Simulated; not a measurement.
# Au_Zn in ZnS (F-43m), charge +1

Wanted: the geometry of Au_Zn at charge +1 in ZnS (F-43m), and the states that it brings. We take a cell of 54 host atoms with 1 Zn taken out and 1 Au put in.

Calculated with an electronic-structure code; plane-wave PAW DFT, r2SCAN; relaxation and single points of a defect supercell at fixed charge in a uniform background.

## Step 1: Starting point

The cell holds 54 atoms: 26 Zn, 27 S and 1 Au. Its edges and angles: a = 11.435 Å, b = 11.435 Å, c = 11.435 Å, α = 60.0°, β = 60.0°, γ = 60.0°. It derives from ZnS (space group F-43m). Nearest the centre at fractional (0.667, 0.333, 0.667): Au47 at 0.00 Å, S22 at 2.33 Å, S40 at 2.33 Å, S24 at 2.33 Å, S28 at 2.33 Å, Zn43 at 3.81 Å, Zn35 at 3.81 Å, Zn11 at 3.81 Å. The cell carries charge +1.

Coordinates:

```xyz
54
Lattice="0.0000 8.0855 8.0855 8.0855 0.0000 8.0855 8.0855 8.0855 0.0000" Properties=species:S:1:pos:R:3 pbc="T T T"
Zn    0.0000    0.0000    0.0000
S     4.0427    4.0427    4.0427
Zn    2.6952    2.6952    0.0000
S     6.7379    6.7379    4.0427
Zn    5.3903    5.3903    0.0000
S     9.4331    9.4331    4.0427
Zn    2.6952    0.0000    2.6952
S     6.7379    4.0427    6.7379
Zn    5.3903    2.6952    2.6952
S     9.4331    6.7379    6.7379
Zn    8.0855    5.3903    2.6952
S    12.1282    9.4331    6.7379
Zn    5.3903    0.0000    5.3903
S     9.4331    4.0427    9.4331
Zn    8.0855    2.6952    5.3903
S    12.1282    6.7379    9.4331
Zn   10.7806    5.3903    5.3903
S    14.8234    9.4331    9.4331
Zn    0.0000    2.6952    2.6952
S     4.0427    6.7379    6.7379
Zn    2.6952    5.3903    2.6952
S     6.7379    9.4331    6.7379
Zn    5.3903    8.0855    2.6952
S     9.4331   12.1282    6.7379
Zn    2.6952    2.6952    5.3903
S     6.7379    6.7379    9.4331
Zn    5.3903    5.3903    5.3903
S     9.4331    9.4331    9.4331
Zn    8.0855    8.0855    5.3903
S    12.1282   12.1282    9.4331
Zn    5.3903    2.6952    8.0855
S     9.4331    6.7379   12.1282
Zn    8.0855    5.3903    8.0855
S    12.1282    9.4331   12.1282
Zn   10.7806    8.0855    8.0855
S    14.8234   12.1282   12.1282
Zn    0.0000    5.3903    5.3903
S     4.0427    9.4331    9.4331
Zn    2.6952    8.0855    5.3903
S     6.7379   12.1282    9.4331
Zn    5.3903   10.7806    5.3903
S     9.4331   14.8234    9.4331
Zn    2.6952    5.3903    8.0855
S     6.7379    9.4331   12.1282
Zn    5.3903    8.0855    8.0855
S     9.4331   12.1282   12.1282
Au    8.0855   10.7806    8.0855
S    12.1282   14.8234   12.1282
Zn    5.3903    5.3903   10.7806
S     9.4331    9.4331   14.8234
Zn    8.0855    8.0855   10.7806
S    12.1282   12.1282   14.8234
Zn   10.7806   10.7806   10.7806
S    14.8234   14.8234   14.8234
```

Screening for the image-charge correction: ε∞ = 6.09, ε0 = 9.21, computed on the host (DFPT, PBEsol, on the r2SCAN cell), and a cell off the functional's own equilibrium shifts the ionic part.

The cell's shortest repeat is 11.4 Å.

## Step 2: Geometry, r2SCAN

Random displacements of about 0.05 Å break the site symmetry at the start, so that the relaxation can reach a distorted minimum if there is one. Forces are taken at one point at (¼, ¼, ¼). The cell holds 1 electron fewer than the neutral one, with a uniform background that keeps it neutral on the whole.

File qp1.relax/input.yaml:

```yaml
crystal:
  lattice:
    - [0.0, 2.69516123, 2.69516123]
    - [2.69516123, 0.0, 2.69516123]
    - [2.69516123, 2.69516123, 0.0]
  atoms:
    - { symbol: Zn, position: [0.0, 0.0, 0.0] }
    - { symbol: S, position: [0.75, 0.75, 0.75] }
  supercell: [3, 3, 3]
  defects: [{ substitution: { at: 46, symbol: Au } }]
total_charge: 1
basis:
  ecutwfc: 500
  xc_grid: 2
hamiltonian:
  xc: r2scan
  pseudopotentials: { kind: paw, paw: { folder: soft_1 } }
kpoints:
  mp_grid: { grid: [1, 1, 1], shift: [0.25, 0.25, 0.25] }
scf:
  occupations: { method: fixed }
  max_iter: 60
output:
  forces: true
  charged_corrections: { epsilon: 6.09, static_epsilon: 9.21 }
relax:
  f_tol: 0.02
  max_steps: 80
  random_displacement: { amplitude: 0.05, seed: 2530 }
checkpoint:
  write: "../qp1.relax.run"
  compress: false
  write_wavefunctions: true
  write_every: 100000
```

Run with:

```
> dft run input.yaml --threads 4 --pin off --max-ram 15073MiB --backend cpu --events-out ev --progress --plain --runs-dir out
```

Numbers of over 12 decimals in the logs are rounded to 6 here.

Output:

```text
[... repeated set-up lines and file paths are left out, and long positions are rounded to six places ...]
Engine: dft, aarch64-unknown-linux-gnu
Pseudopotentials: kind: paw
Pseudopotential: Zn, paw, valence charge 12, recommended cutoff 500 eV (meta_gga), soft_1/Zn.paw
Pseudopotential: S, paw, valence charge 6, recommended cutoff 500 eV (meta_gga), soft_1/S.paw
Pseudopotential: Au, paw, valence charge 19, recommended cutoff 500 eV (meta_gga), soft_1/Au.paw
Functional definition: r2SCAN
  parameter k0 = 0.174
  parameter k1 = 0.065
  parameter a1 = 4.9479
  exchange = r2scan_x(k0 = k0, k1 = k1, a1 = a1)
  correlation = r2scan_c
Crystal: 54 atoms, lattice volume = 1057.178 Å³
Basis set: ecut = 500 eV, 26813 PW (Γ), exchange–correlation on 180×180×180 points (8 copies of the dense FFT grid, shifted against one another)
Bands: 300, of which v1, the nominal top of the filled ones, is band 246 counted from 1 (245 counted from 0)
Symmetry: 1 space group operations
k-points: 1
Non-local potential: Zn, projectors of the file, l = 0: 2, l = 1: 2, l = 2: 3, l = 3: 1
Non-local potential: S, projectors of the file, l = 0: 2, l = 1: 2, l = 2: 1
Non-local potential: Au, projectors of the file, l = 0: 3, l = 1: 2, l = 2: 2, l = 3: 1
PAW form: soft (Blöchl's): semilocal exchange-correlation on the pseudo side does not see the compensation charge
PAW frozen core: Zn, regenerated for the run's functional (the file was generated under x = pbe(κ = 0.804, μ = 0.219515), c = pbe(β = 0.066725))
PAW frozen core: S, regenerated for the run's functional (the file was generated under x = pbe(κ = 0.804, μ = 0.219515), c = pbe(β = 0.066725))
PAW frozen core: Au, regenerated for the run's functional (the file was generated under x = pbe(κ = 0.804, μ = 0.219515), c = pbe(β = 0.066725))
PAW one-centre angular grid: Zn, 590 points (default); XC on 160 Gauss nodes
PAW one-centre angular grid: S, 302 points (default); XC on 160 Gauss nodes
PAW one-centre angular grid: Au, 590 points (default); XC on 160 Gauss nodes
Initial density: superposition of atomic densities (chi_scale 0.1, normalization cell, long waves kept (reshape's long-wave potential 0.38 eV rms))
Initial wavefunctions: pseudopotential atomic-orbital guess
Functional: x = r2scan, c = r2scan; τ floored in thin density (d = 2e-4 eV/Å³)
SCF iter   1: F=—  HF=-124163.776119 eV  |F-HF|=—  |Δ(HF+E_count)|=         —  Δρ=1.07e-1  dr2=2.97e2  dr2_τ=7.05e0  ethr=3.10e-3  ⟨swp⟩=5.0  Hψ=1114  notcnv=0  defer=42
preconditioner: auto → Resta (q_TF=auto, 2.402 Å⁻¹)  ε∞=5.3  [insulator: Δε(μ)=0.235 eV  Ē_g=12.085 eV  n_scr=258 (ndim 8)  ℏωp=25.1 eV  f_vac=0.000  ε∞_Penn≈5.3]
SCF iter   2: F=—  HF=-124153.345500 eV  |F-HF|=—  |Δ(HF+E_count)|=    1.04e1  Δρ=5.08e-2  dr2=4.48e1  dr2_τ=1.31e1  ethr=3.10e-3  ⟨swp⟩=6.0  Hψ=830  notcnv=0  defer=52
SCF iter   3: F=—  HF=-124144.382565 eV  |F-HF|=—  |Δ(HF+E_count)|=    8.96e0  Δρ=2.78e-2  dr2=1.29e1  dr2_τ=4.24e-1  ethr=3.10e-3  ⟨swp⟩=3.0  Hψ=581  notcnv=0  defer=52
SCF iter   4: F=—  HF=-124143.290082 eV  |F-HF|=—  |Δ(HF+E_count)|=    1.09e0  Δρ=2.08e-2  dr2=6.88e0  dr2_τ=3.51e-1  ethr=2.62e-3  ⟨swp⟩=4.0  Hψ=585  notcnv=0  defer=52
SCF iter   5: F=—  HF=-124142.552004 eV  |F-HF|=—  |Δ(HF+E_count)|=   7.38e-1  Δρ=1.29e-2  dr2=2.84e0  dr2_τ=1.05e-1  ethr=1.40e-3  ⟨swp⟩=4.0  Hψ=576  notcnv=0  defer=52
SCF iter   6: F=—  HF=-124142.300799 eV  |F-HF|=—  |Δ(HF+E_count)|=   2.51e-1  Δρ=8.92e-3  dr2=1.01e0  dr2_τ=5.50e-2  ethr=5.78e-4  ⟨swp⟩=3.0  Hψ=338  notcnv=0  defer=52
SCF iter   7: F=—  HF=-124142.231248 eV  |F-HF|=—  |Δ(HF+E_count)|=   6.96e-2  Δρ=4.88e-3  dr2=2.21e-1  dr2_τ=8.43e-3  ethr=2.05e-4  ⟨swp⟩=3.0  Hψ=333  notcnv=0  defer=52
SCF iter   8: F=—  HF=-124142.219706 eV  |F-HF|=—  |Δ(HF+E_count)|=   1.15e-2  Δρ=4.48e-3  dr2=1.91e-1  dr2_τ=7.73e-3  ethr=4.50e-5  ⟨swp⟩=2.0  Hψ=254  notcnv=0  defer=52
SCF iter   9: F=—  HF=-124142.252766 eV  |F-HF|=—  |Δ(HF+E_count)|=   3.31e-2  Δρ=7.75e-3  dr2=5.90e-1  dr2_τ=2.87e-2  ethr=3.89e-5  ⟨swp⟩=2.0  Hψ=253  notcnv=0  defer=52  recentre
SCF iter  10: F=—  HF=-124142.219123 eV  |F-HF|=—  |Δ(HF+E_count)|=   3.36e-2  Δρ=3.88e-3  dr2=1.50e-1  dr2_τ=8.53e-3  ethr=3.89e-5  ⟨swp⟩=2.0  Hψ=252  notcnv=0  defer=52
[...]
SCF iter  51: F=—  HF=-124142.225587 eV  |F-HF|=—  |Δ(HF+E_count)|=   6.52e-4  Δρ=4.99e-3  dr2=2.31e-1  dr2_τ=7.87e-3  ethr=1.88e-5  ⟨swp⟩=1.0  Hψ=250  notcnv=0  defer=50
SCF iter  52: F=—  HF=-124142.224877 eV  |F-HF|=—  |Δ(HF+E_count)|=   7.09e-4  Δρ=4.94e-3  dr2=2.27e-1  dr2_τ=7.81e-3  ethr=1.88e-5  ⟨swp⟩=1.0  Hψ=250  notcnv=0  defer=50
SCF iter  53: F=—  HF=-124142.223217 eV  |F-HF|=—  |Δ(HF+E_count)|=   1.66e-3  Δρ=4.01e-3  dr2=1.49e-1  dr2_τ=4.57e-3  ethr=1.88e-5  ⟨swp⟩=1.0  Hψ=250  notcnv=0  defer=50
SCF iter  54: F=—  HF=-124142.222041 eV  |F-HF|=—  |Δ(HF+E_count)|=   1.18e-3  Δρ=3.53e-3  dr2=1.20e-1  dr2_τ=3.98e-3  ethr=1.88e-5  ⟨swp⟩=1.0  Hψ=250  notcnv=0  defer=50
SCF iter  55: F=—  HF=-124142.218371 eV  |F-HF|=—  |Δ(HF+E_count)|=   3.67e-3  Δρ=5.44e-3  dr2=2.79e-1  dr2_τ=9.93e-3  ethr=1.88e-5  ⟨swp⟩=1.0  Hψ=250  notcnv=0  defer=50  recentre
SCF iter  56: F=—  HF=-124142.221519 eV  |F-HF|=—  |Δ(HF+E_count)|=   3.15e-3  Δρ=3.48e-3  dr2=1.15e-1  dr2_τ=2.59e-3  ethr=1.88e-5  ⟨swp⟩=1.0  Hψ=250  notcnv=0  defer=50
SCF iter  57: F=—  HF=-124142.219971 eV  |F-HF|=—  |Δ(HF+E_count)|=   1.55e-3  Δρ=3.42e-3  dr2=1.11e-1  dr2_τ=2.97e-3  ethr=1.88e-5  ⟨swp⟩=1.0  Hψ=250  notcnv=0  defer=50
SCF iter  58: F=—  HF=-124142.221448 eV  |F-HF|=—  |Δ(HF+E_count)|=   1.48e-3  Δρ=3.60e-3  dr2=1.21e-1  dr2_τ=3.65e-3  ethr=1.88e-5  ⟨swp⟩=1.0  Hψ=554  notcnv=0
SCF iter  59: F=—  HF=-124142.221282 eV  |F-HF|=—  |Δ(HF+E_count)|=   1.66e-4  Δρ=4.05e-3  dr2=1.51e-1  dr2_τ=5.03e-3  ethr=1.88e-5  ⟨swp⟩=1.0  Hψ=554  notcnv=0
SCF iter  60: F=—  HF=-124142.219981 eV  |F-HF|=—  |Δ(HF+E_count)|=   1.30e-3  Δρ=3.33e-3  dr2=1.06e-1  dr2_τ=3.46e-3  ethr=1.88e-5  ⟨swp⟩=1.0  Hψ=554  notcnv=0
Error: did not converge after 60 iterations: dr2 = 1.06e-1 (threshold 1.00e-5), under the density mixer `msr1`, which `scf.mixing.algorithm: auto` chose by the deck's other keys (type `scf.mixing.algorithm: msr1` to keep it); [...]
```

Wall time 1.8 min (4 threads of Arm Neoverse V1, shared host); peak memory 2.6 GiB.

The column dr2 measures how far the density is from self-consistency, as an energy; F and HF (Harris–Foulkes) agree once it is small.

Residual by cycle:

cycle, log10 residual and a bar from the least value:
```
        1        2.5 ##############################
        6        0.0 #########
       12       -0.5 #####
       17       -0.9 #
       22       -0.9 #
       28       -1.0 
       33       -0.8 ##
       39       -0.7 ###
       44       -0.4 ######
       49       -0.7 ###
       55       -0.6 ####
       60       -1.0
```

The run stopped without converging, so none of its numbers is a property of the system.

After 60 cycles the residual stands at 0.11, against 0.18 at cycle 31 and a least value of 0.093. The cap of 60 cycles in the input ended the loop.

The program's message: “Error: did not converge after 60 iterations: dr2 = 1.06e-1 (threshold 1.00e-5), under the density mixer `msr1`, which `scf.mixing.algorithm: auto` chose by the deck's other keys (type `scf.mixing.algo …”

## Step 3: Relaxing the atoms

Each atom starts 0.05 Å or so off its site in a random direction: a symmetric start keeps its symmetry, and would miss off-centre moves and Jahn–Teller distortions. Forces are taken at one point at (¼, ¼, ¼). The cell holds 1 electron fewer than the neutral one, with a uniform background that keeps it neutral on the whole.

Run again with a Fermi–Dirac width of 0.01 eV in place of fixed occupations.

qp1.relax_smeared/input.yaml, as its differences from qp1.relax/input.yaml of step 2:

```diff
@@ -20,3 +20,3 @@
 scf:
-  occupations: { method: fixed }
+  occupations: { method: fermi_dirac, width: 0.01 }
   max_iter: 60
@@ -30,3 +30,3 @@
 checkpoint:
-  write: "../qp1.relax.run"
+  write: "../qp1.relax_smeared.run"
   compress: false
```

Output:

```text
[...]
Crystal: 54 atoms, lattice volume = 1057.178 Å³
Basis set: ecut = 500 eV, 26813 PW (Γ), exchange–correlation on 180×180×180 points (8 copies of the dense FFT grid, shifted against one another)
Bands: 300, of which v1, the nominal top of the filled ones, is band 246 counted from 1 (245 counted from 0)
Symmetry: 1 space group operations
k-points: 1
[...]
SCF iter   1: F=—  HF=-124163.778671 eV  |F-HF|=—  |Δ(HF+E_count)|=         —  Δρ=1.07e-1  dr2=2.97e2  dr2_τ=7.03e0  ethr=3.10e-3  ⟨swp⟩=7.0  Hψ=1424  notcnv=0  defer=26
[...]
SCF iter  14: F=-124142.243434 eV  HF=-124142.243437 eV  |F-HF|=3.26e-6  |Δ(HF+E_count)|=   1.13e-6  Δρ=2.56e-5  dr2=6.86e-6  dr2_τ=4.85e-7  ethr=2.03e-9  ⟨swp⟩=4.0  Hψ=1272  notcnv=0
SCF 1 converged in 14 iterations: F = -124142.243434 eV  dr2 = 6.86e-6
[...]
relax step   1: F+E_penalty+E_count = -124142.24343422 eV  Δ(F+E_penalty+E_count) = +0.000e0 eV  max|allowed force component| = 1.373e0 eV/Å  Δτ_max = 0.0000 Å  (14 SCF iters, dr2 threshold 1.00e-5 eV, accepted)
[... the SCF cycles and remarks between the steps are left out from here to the last step ...]
relax step   2: F+E_penalty+E_count = -124142.78173846 eV  Δ(F+E_penalty+E_count) = -5.383e-1 eV  max|allowed force component| = 5.649e-1 eV/Å  Δτ_max = 0.0900 Å  (23 SCF iters, dr2 threshold 1.00e-4 eV, accepted)
relax step   3: F+E_penalty+E_count = -124142.86865459 eV  Δ(F+E_penalty+E_count) = -8.692e-2 eV  max|allowed force component| = 5.028e-1 eV/Å  Δτ_max = 0.2000 Å  (27 SCF iters, dr2 threshold 1.99e-5 eV, accepted)
relax step   4: F+E_penalty+E_count = -124142.94134917 eV  Δ(F+E_penalty+E_count) = -7.269e-2 eV  max|allowed force component| = 1.173e-1 eV/Å  Δτ_max = 0.1439 Å  (21 SCF iters, dr2 threshold 4.28e-5 eV, accepted)
relax step   5: F+E_penalty+E_count = -124142.94930920 eV  Δ(F+E_penalty+E_count) = -7.960e-3 eV  max|allowed force component| = 2.970e-2 eV/Å  Δτ_max = 0.0308 Å  (26 SCF iters, dr2 threshold 8.60e-7 eV, accepted)
SCF iter   1: F=—  HF=-124142.946246 eV  |F-HF|=—  |Δ(HF+E_count)|=         —  Δρ=2.63e-4  dr2=7.74e-4  dr2_τ=4.86e-3  ethr=9.02e-7  ⟨swp⟩=5.0  Hψ=749  notcnv=0  defer=47
[...]
SCF iter  24: F=-124142.949687 eV  HF=-124142.949688 eV  |F-HF|=8.68e-8  |Δ(HF+E_count)|=   6.81e-9  Δρ=1.84e-6  dr2=9.81e-8  dr2_τ=3.70e-10  ethr=2.03e-11  ⟨swp⟩=3.0  Hψ=885  notcnv=0
SCF 6 converged in 24 iterations: F = -124142.949687 eV  dr2 = 9.81e-8
relax step   6: F+E_penalty+E_count = -124142.94968743 eV  Δ(F+E_penalty+E_count) = -3.782e-4 eV  max|allowed force component| = 1.382e-2 eV/Å  Δτ_max = 0.0055 Å  (24 SCF iters, accepted)
NSCF: frozen V_eff on 1 k-points
the band table was solved once a step of the walk had ended and its energy, with any forces and stress, was formed, with the checks that follow a solve (1255 applications of the Hamiltonian). They found nothing against the state; [...]
iter 1 solved again at ethr=2.01e-11 eV; its pass at ethr=3.10e-3 eV (dr2=9.90e-8 eV) is discarded
[...]
SCF iter   2: F=-124142.949687 eV  HF=-124142.949688 eV  |F-HF|=7.96e-8  |Δ(HF+E_count)|=  2.18e-10  Δρ=1.74e-6  dr2=8.78e-8  dr2_τ=3.90e-10  ethr=1.99e-11  ⟨swp⟩=3.0  Hψ=789  notcnv=0
SCF 7 converged in 2 iterations: F = -124142.949687 eV  dr2 = 8.78e-8
[...]
SCF converged after 2 iterations
Free energy (F): -124142.949687 eV
[...]
Internal energy: -124142.921976 eV  (E = F + TS)
E sigma→0 (E₀):  -124142.935832 eV
Entropy (-TS):   -0.027711 eV (-0.513 meV/atom)
Fermi energy:    6.000861 eV
[...]
--- Forces (eV/Å), atoms counted from 1 ---
  atom   1  Zn     0.00013128    -0.00341077     0.00210297
  atom   2  S      0.00182073     0.00133213    -0.00009939
  [... 8 atoms left out ...]
  atom  11  Zn    -0.00299557    -0.00366466    -0.00589932
  [... 10 atoms left out ...]
  atom  22  S      0.01089945     0.01203985     0.01122981
  [... 1 atom left out ...]
  atom  24  S      0.00056132     0.00123995    -0.00415478
  atom  25  Zn     0.00082780     0.00257040     0.00345200
  [... 2 atoms left out ...]
  atom  28  S      0.00248322    -0.00307957     0.00390192
  [... 6 atoms left out ...]
  atom  35  Zn    -0.00083011     0.00052228     0.00031405
  [... 4 atoms left out ...]
  atom  40  S     -0.00031999     0.00219830     0.00338190
  [... 2 atoms left out ...]
  atom  43  Zn    -0.00082439    -0.00530222    -0.00416827
  [... 3 atoms left out ...]
  atom  47  Au    -0.01262578    -0.01380034    -0.01179172
  [... 5 atoms left out ...]
  atom  53  Zn    -0.00252160     0.00128046    -0.00032003
  [... 1 atom left out ...]
  max |Σ_I F_I| component: 1.50e-3 eV/Å
--- Charged-cell corrections in eV (Makov–Payne, q = +1.000 e, ε = 9.210) ---
  F (periodic)     = -124142.949687  (uncorrected; the corrections below are reported, never added to it)
  E_corr1          = +0.221642  (monopole, q²α_M/2εL)
  F Makov-Payne    = -124142.728045  (F + E_corr1; no measured alignment; for a localised charge, not one spread in a band: unchecked)
  no potential alignment in this run, which stands beside a crystal: run the host's input off dft write-host-input, and read the two finished runs by dft place-levels (neither reads a slab, a wire or a sheet, whose cell leaves a vacuum)
--- Band table (eV) ---
[...]
--- Relaxed structure (6 steps of the walk, 6 accepted, 0 SCFs on fresh bases) ---
  F+E_penalty+E_count = -124142.94968743 eV   max|allowed force component| = 1.382e-2 eV/Å
  atoms:
    - { symbol: Zn, position: [0.000374, 0.000584, 0.000533] }
    - { symbol: S, position: [0.249827, 0.250266, 0.249960] }
    [... 8 atoms left out ...]
    - { symbol: Zn, position: [0.000549, 0.335371, 0.668535] }
    [... 10 atoms left out ...]
    - { symbol: S, position: [0.577288, 0.244846, 0.577200] }
    [... 1 atom left out ...]
    - { symbol: S, position: [0.582412, 0.249341, 0.925758] }
    - { symbol: Zn, position: [0.331852, 0.334647, -0.000534] }
    [... 2 atoms left out ...]
    - { symbol: S, position: [0.581870, 0.592384, 0.582347] }
    [... 6 atoms left out ...]
    - { symbol: Zn, position: [0.331526, 0.666650, 0.667610] }
    [... 4 atoms left out ...]
    - { symbol: S, position: [0.925496, 0.249000, 0.582657] }
    [... 2 atoms left out ...]
    - { symbol: Zn, position: [0.668614, 0.335468, 0.000692] }
    [... 3 atoms left out ...]
    - { symbol: Au, position: [0.663344, 0.329845, 0.663886] }
    [... 5 atoms left out ...]
    - { symbol: Zn, position: [0.668015, 0.667513, 0.668313] }
    [... 1 atom left out ...]
```

Run time: 6.3 min. Hardware: 4 threads; peak memory 2.9 GiB.

Relaxation path:

```tsv
step	energy less that of the first step (eV)	largest force component (eV/Å)
1	0.0000	1.3728
2	-0.5383	0.5649
3	-0.6252	0.5028
4	-0.6979	0.1173
5	-0.7059	0.0297
6	-0.7063	0.0138
```

The atoms that moved most (Å, from the sites as typed, ahead of the random displacement, the mean shift of all atoms taken out):

```tsv
atom	dx	dy	dz	length
S22	-0.095	-0.099	-0.094	0.166
Au47	-0.055	-0.050	-0.058	0.094
S24	0.064	0.066	-0.016	0.093
S40	-0.018	0.066	0.060	0.091
S28	0.061	-0.020	0.058	0.087
Zn45	-0.033	-0.035	0.005	0.048
Zn29	0.003	-0.036	-0.031	0.047
Zn41	-0.031	0.000	-0.030	0.043
```

The largest force component ends at 0.0138 eV/Å, within the tolerance of 0.02 eV/Å. The energy fell by 0.71 eV, counted from the randomly displaced start.

Neighbours of Au47 at the end:

```tsv
atom	distance (Å)
S22	2.406
S24	2.448
S40	2.451
S28	2.454
Zn41	3.775
Zn29	3.783
Zn45	3.786
Zn37	3.812
Zn25	3.815
Zn5	3.817
Zn9	3.818
Zn35	3.824
Zn51	3.824
```

[end of part 1 of 2]

[Logs are printed without paths, hosts, clocks, repeated set-up lines and the standing remarks that a program may print on its own settings, such as how far it seeks lower states.]

[Hosts, paths, dates, database ids (printed as entryN), source tags and the programs' standing remarks are cut or masked in the printed files.]

[A defect's name tells the site on which it was built; relaxed atoms can leave that site.]

[For some hosts the program warned that the k-mesh of the response run may be too coarse for force constants and the static dielectric constant; such warnings are not shown here.]
